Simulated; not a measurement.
# Sr (Fm-3m, 1 atom in the cell): heat capacity C_V against temperature, fitted and tested on a withheld row

System: Sr (Fm-3m, 1 atom in the cell), 1 Sr in the cell. Cell as run: a = 4.264, b = 4.264, c = 4.264 Å, angles 60.0, 60.0, 60.0°, 1 atoms. From the study “Sr (Fm-3m, 1 atom in the cell): from the cell to its phonons”.

Method: DFT PBE, scalar-relativistic, plane waves, PAW. Settings shared by all rows: cutoff 420 eV, 12×12×12 k-mesh, 4×4×4 q-mesh, Methfessel-Paxton occupations, smearing width 0.2 eV. The program's warnings: eigensolver not converged. A phonon run warned that its eigensolver left some bands unconverged in a pass. These are harmonic frequencies at zero temperature: anharmonic shifts, linewidths and thermal expansion are left out.

Harmonic thermodynamic functions per atom, from the density of states. Interpolated from a 4×4×4 q mesh.

Computed values, one withheld:

| temperature (K) | heat capacity C_V (J/mol-atom/K) |
| --- | --- |
| 0 | 0.00 |
| 50 | 18.06 |
| 100 | 22.89 |
| 200 | ? |
| 300 | 24.70 |
| 400 | 24.80 |
| 500 | 24.85 |
| 600 | 24.88 |
| 700 | 24.90 |
| 800 | 24.91 |
| 900 | 24.91 |
| 1000 | 24.92 |

**Question.** What heat capacity C_V should the row at temperature = 200 K hold? Fit a suitable law to the other rows.

**Law.** At high temperature the harmonic heat capacity approaches 3R as C_V = 3R (1 − Θ²/20T² + b/T⁴), a parabola in 1/T², with Θ the second-moment Debye temperature. Only rows above 0.85 × 3R are used. In symbols, C_V = c0 + c1 w + c2 w², w = 10⁴/T², with heat capacity C_V in J/mol-atom/K.

**Fit.** Least squares on 9 rows gives c0 = 24.9412, c1 = -2.2099 and c2 = 0.15876.

| temperature (K) | w | computed | fit | computed − fit |
| --- | --- | --- | --- | --- |
| 100 | 1 | 22.89 | 22.890 | 0.000 |
| 300 | 0.11111 | 24.70 | 24.698 | 0.002 |
| 400 | 0.0625 | 24.80 | 24.804 | -0.004 |
| 500 | 0.04 | 24.85 | 24.853 | -0.003 |
| 600 | 0.027778 | 24.88 | 24.880 | 0.000 |
| 700 | 0.020408 | 24.90 | 24.896 | 0.004 |
| 800 | 0.015625 | 24.91 | 24.907 | 0.003 |
| 900 | 0.012346 | 24.91 | 24.914 | -0.004 |
| 1000 | 0.01 | 24.92 | 24.919 | 0.001 |

The intercept, 24.94, stands against 3R = 24.94 J/(mol K). From the linear term, Θ = √(−20 × 10⁴ c1 / c0) = 133 K.

**Prediction.** At temperature = 200 K, w = 0.25, so the law predicts 24.399 J/mol-atom/K. The computed value is 24.40 J/mol-atom/K, within one unit of its last digit of the prediction. The row lies between fitted rows, so this is an interpolation. The miss is of the size of the rounding of the printed values.

The run (DFPT phonons, PBE, Sr, 1 atom, k-mesh 12×12×12, cutoff 420 eV, q-mesh 4×4×4) took 60 s on 4 threads of Arm Neoverse V2, shared host.

[Hosts, paths, dates, database ids (printed as entryN), source tags and the programs' standing remarks are cut or masked in the printed files.]
